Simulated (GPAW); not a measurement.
# Quasiparticle gap of KF (Pm-3m) in GPAW, part 2 of 2

Aim: the G0W0 gap of KF (Pm-3m) on LDA, step by step.

GPAW 26.7.0; LDA and many-body steps on it, plane waves. Known limits of the many-body steps: not at the basis limit; coarse k mesh.

So far. Step 3 (Bands along the symmetry lines): The gap is 5.916 eV, as in the run before at this level. Step 4 (Empty states on the mesh, 4×4×4 mesh, 320 bands): On this mesh the gap is 5.916 eV.

## (5) Screening and self-energy, 4×4×4 mesh, 144 bands, screening to 150 eV

Now the one-shot GW correction: screening in the RPA, then the self-energy of the levels asked for.

This step: G0W0 on LDA, plane waves, PAW.

File run.py:

```python
import json
import numpy as np
from gpaw.mpi import world
from gpaw.response.g0w0 import G0W0

gw = G0W0('full.gpw',
    filename='gw',
    kpts=[0, 7],
    bands=(6, 10),
    ecut=150,
    nbands=144,
    integrate_gamma='WS',
    ppa=True)
gw.calculate()
res = {mode: {k: v for k, v in r.items() if k != 'sigma_eskwn'}
       for mode, r in gw.all_results.items()}

if world.rank == 0:
    with open('result.json', 'w') as f:
        json.dump(res, f, default=lambda x: x.tolist())
```

Command:

```console
> mpirun -n 4 gpaw python run.py
```

Numbers of over 12 decimals in the logs are rounded to 6 here.

The log of the run:

```text
Using integrator: PointIntegrator
FrequencyGridDescriptor(from 0.000+0.000j to 0.000+27.211j eV, 2 points)
Nonperiodic BCs:  [False False False]
Using integrator: PointIntegrator
FrequencyGridDescriptor(from 0.000+0.000j to 0.000+27.211j eV, 2 points)
Nonperiodic BCs:  [False False False]
  ___  _ _ _
 |   || | | |
 | | || | | |
 |__ ||_____|
 |___|

BZ k-points: Symmetries present (total): 48

  [... matrices ...]
64 k-points: 4 x 4 x 4 Monkhorst-Pack grid + [1/8,1/8,1/8]
10 k-points in the irreducible part of the Brillouin zone
       k-points in crystal coordinates                weights
   0:     0.00000000    0.00000000    0.00000000          1/64
   1:     0.25000000    0.00000000    0.00000000          6/64
   2:     0.25000000    0.25000000    0.00000000         12/64
   3:     0.25000000    0.25000000    0.25000000          8/64
   4:     0.50000000    0.00000000    0.00000000          3/64
   5:     0.50000000    0.25000000    0.00000000         12/64
   6:     0.50000000    0.25000000    0.25000000         12/64
   7:     0.50000000    0.50000000    0.00000000          3/64
   8:     0.50000000    0.50000000    0.25000000          6/64
   9:     0.50000000    0.50000000    0.50000000          1/64

Distributing spins, k-points and bands (1 x 2 x 4) over 4 processes
Number of blocks: 1

Quasi particle states:
k-points (IBZ indices): [0, 7]
Band range: (6, 10)
  [... matrices ...]
Computational parameters:
Plane wave cut-off: 150 eV
Number of bands: 144
Coulomb cutoff: None
Broadening: 0.1 eV

fxc modes: GW
Kernel: RPA
Using Godby-Needs plasmon-pole approximation:
  Fitting energy: i*E0, E0 = 1.000 Hartree
Summing all q:

Calculating screened Coulomb potential
No Coulomb truncation
FrequencyGridDescriptor(from 0.000+0.000j to 0.000+27.211j eV, 2 points)
Removing empty qpoint cache files...

Calculating chi0 body with:
    Ground state adapter containing:
    Number of spins: 1
    Number of kpoints: 64
    Number of irreducible kpoints: 10
    Number of completely occupied states: 8
    Number of partially occupied states: 8
    Occupied states memory: 0.9765625 M / cpu

    Linear response parametrization:
    q_c: [0.0, 0.0, 0.0]
    Number of frequency points: 2
    Planewave cutoff: 150.0
    Number of bands: 144
    Number of planewaves: 147
    Broadening (eta): 1e-06
    comm.size: 4
    kncomm.size: 4
    blockcomm.size: 1

    Memory estimate of potentially large arrays:
        chi0_wGG: 0.659454 M / cpu
Integrating chi0 body.

Symmetries of q_c:
    Direct symmetries (Uq -> q): 48
    Indirect symmetries (TUq -> q): 0
In total 48 allowed symmetries.

  [... matrices ...]
10 groups of equivalent kpoints. 84.375% reduction.

Integral kind: response function
Integrating chi0 head and wings.

Symmetries of q_c:
    Direct symmetries (Uq -> q): 48
    Indirect symmetries (TUq -> q): 0
In total 48 allowed symmetries.

  [... matrices ...]
10 groups of equivalent kpoints. 84.375% reduction.

Integral kind: response function wings

Calculating chi0 body with:
    Ground state adapter containing:
    Number of spins: 1
    Number of kpoints: 64
    Number of irreducible kpoints: 10
    Number of completely occupied states: 8
    Number of partially occupied states: 8
    Occupied states memory: 0.9765625 M / cpu

    Linear response parametrization:
[... the further q-points ...]

Results:
f:      Occupation numbers
eps:     KS-eigenvalues [eV]
vxc:     KS vxc [eV]
exx:     Exact exchange [eV]
sigma:   Self-energies [eV]
dsigma:  Self-energy derivatives
Z:       Renormalization factors
qp:      QP-energies [eV]

k-point 0 (0): (0.000, 0.000, 0.000)                GW
band       f     eps     vxc     exx   sigma  dsigma       Z      qp
                                                                   GW
   6   1.000   0.172 -23.293 -30.664   4.882  -0.253   0.798  -1.815
   7   1.000   0.172 -23.293 -30.665   4.882  -0.253   0.798  -1.816
   8   0.000   6.140 -11.158  -6.051  -3.151  -0.127   0.888   7.877
   9   0.000   8.313 -11.299  -5.111  -3.265  -0.126   0.888  10.908

k-point 1 (7): (0.500, 0.500, 0.000)                GW
band       f     eps     vxc     exx   sigma  dsigma       Z      qp
                                                                   GW
   6   1.000  -0.407 -22.183 -29.555   4.722  -0.248   0.801  -2.529
   7   1.000   0.224 -23.379 -30.805   4.940  -0.254   0.797  -1.758
   8   0.000   8.487 -11.804  -5.797  -3.202  -0.128   0.886  10.974
   9   0.000   8.955 -11.423  -5.243  -3.376  -0.128   0.887  11.443
```

The job ended after 22 s (4 MPI ranks of Arm Neoverse V2, shared host; peak memory 1.1 GiB).

Numbers from this step:

| Quantity | Value |
| --- | --- |
| G0W0 gap on the points computed | 9.635 eV |
| least direct G0W0 gap on the computed points | 9.692 eV |
| Z at the valence top | 0.7973 |
| Z at the conduction bottom | 0.8876 |
| starting gap on the mesh | 5.916 eV |
| k of the valence top | 0.5, 0.5, 0 |
| k of the conduction bottom | 0, 0, 0 |

The gap on the mesh goes from 5.92 eV to 9.64 eV, a correction of +3.72 eV.

Limits: finite bands, cutoff and mesh; coarse k mesh. v1 is the top filled band, c1 the lowest empty one. Levels before and after the correction, in eV, zero at the valence-band top of each column:

```
           conduction bottom  valence top
Kohn-Sham               5.92         0.00
     G0W0               9.64         0.00
```

```
                    level  energy (eV)
Kohn-Sham         Γ v2-v1       -0.052
Kohn-Sham            Γ c1        5.916
Kohn-Sham            Γ c2        8.089
Kohn-Sham  (0.5 0.5 0) v2       -0.631
Kohn-Sham  (0.5 0.5 0) v1        0.000
Kohn-Sham  (0.5 0.5 0) c1        8.263
Kohn-Sham  (0.5 0.5 0) c2        8.731
     G0W0         Γ v2-v1       -0.056
     G0W0            Γ c1        9.635
     G0W0            Γ c2       12.667
     G0W0  (0.5 0.5 0) v2       -0.771
     G0W0  (0.5 0.5 0) v1        0.000
     G0W0  (0.5 0.5 0) c1       12.732
     G0W0  (0.5 0.5 0) c2       13.201
```

## (6) Where the time went

Times are wall times on 4 MPI ranks of Arm Neoverse V2, shared host, good to a factor of about two.

```
                          step   time  share  memory (GiB)
                  ground state    4 s   10 %          0.55
bands along the symmetry lines  4.2 s   11 %          0.64
      empty states on the mesh  7.5 s   20 %           1.0
     screening and self-energy   22 s   59 %           1.1
```

## (7) What came out

```
LDA gap              : 5.92 eV, indirect
G0W0 gap on the mesh : 9.64 eV
GW settings          : 4×4×4 mesh, 144 bands, screening to 150 eV, Godby-Needs plasmon pole
known limits         : not at the basis limit; coarse k mesh
```

What this shows: G0W0 moves the gap on the mesh from 5.92 eV to 9.64 eV (+3.72 eV), with Z of 0.80 and 0.89 at the edges. Only 2 of the mesh's irreducible points were corrected, so a valley elsewhere could overtake. The dearest step here is «screening and self-energy». Bands and cutoff are finite, so the gap is not at the basis limit. The miss can reach some tenths of an eV and take either sign; the mesh is an error of its own. These stock PAW sets were not made for GW. In the G0W0 run levels were corrected at 2 k points alone, so a gap called «on the mesh» is the least over those, and an edge elsewhere would be missed. The 4×4×4 mesh is coarse for this cell, which bears on the long-range parts of exchange and screening.

[Paths, hosts, dates, memory and timing lines, banners, echoed tables and standing remarks are left out of the program output.]

[Logs are printed without paths, hosts, clocks, repeated set-up lines and the standing remarks that a program may print on its own settings, such as how far it seeks lower states.]

[Runs of the session that timed out or met a known fault of the program may be left out.]

[Hosts, paths, dates, database ids (printed as entryN), source tags and the programs' standing remarks are cut or masked in the printed files.]
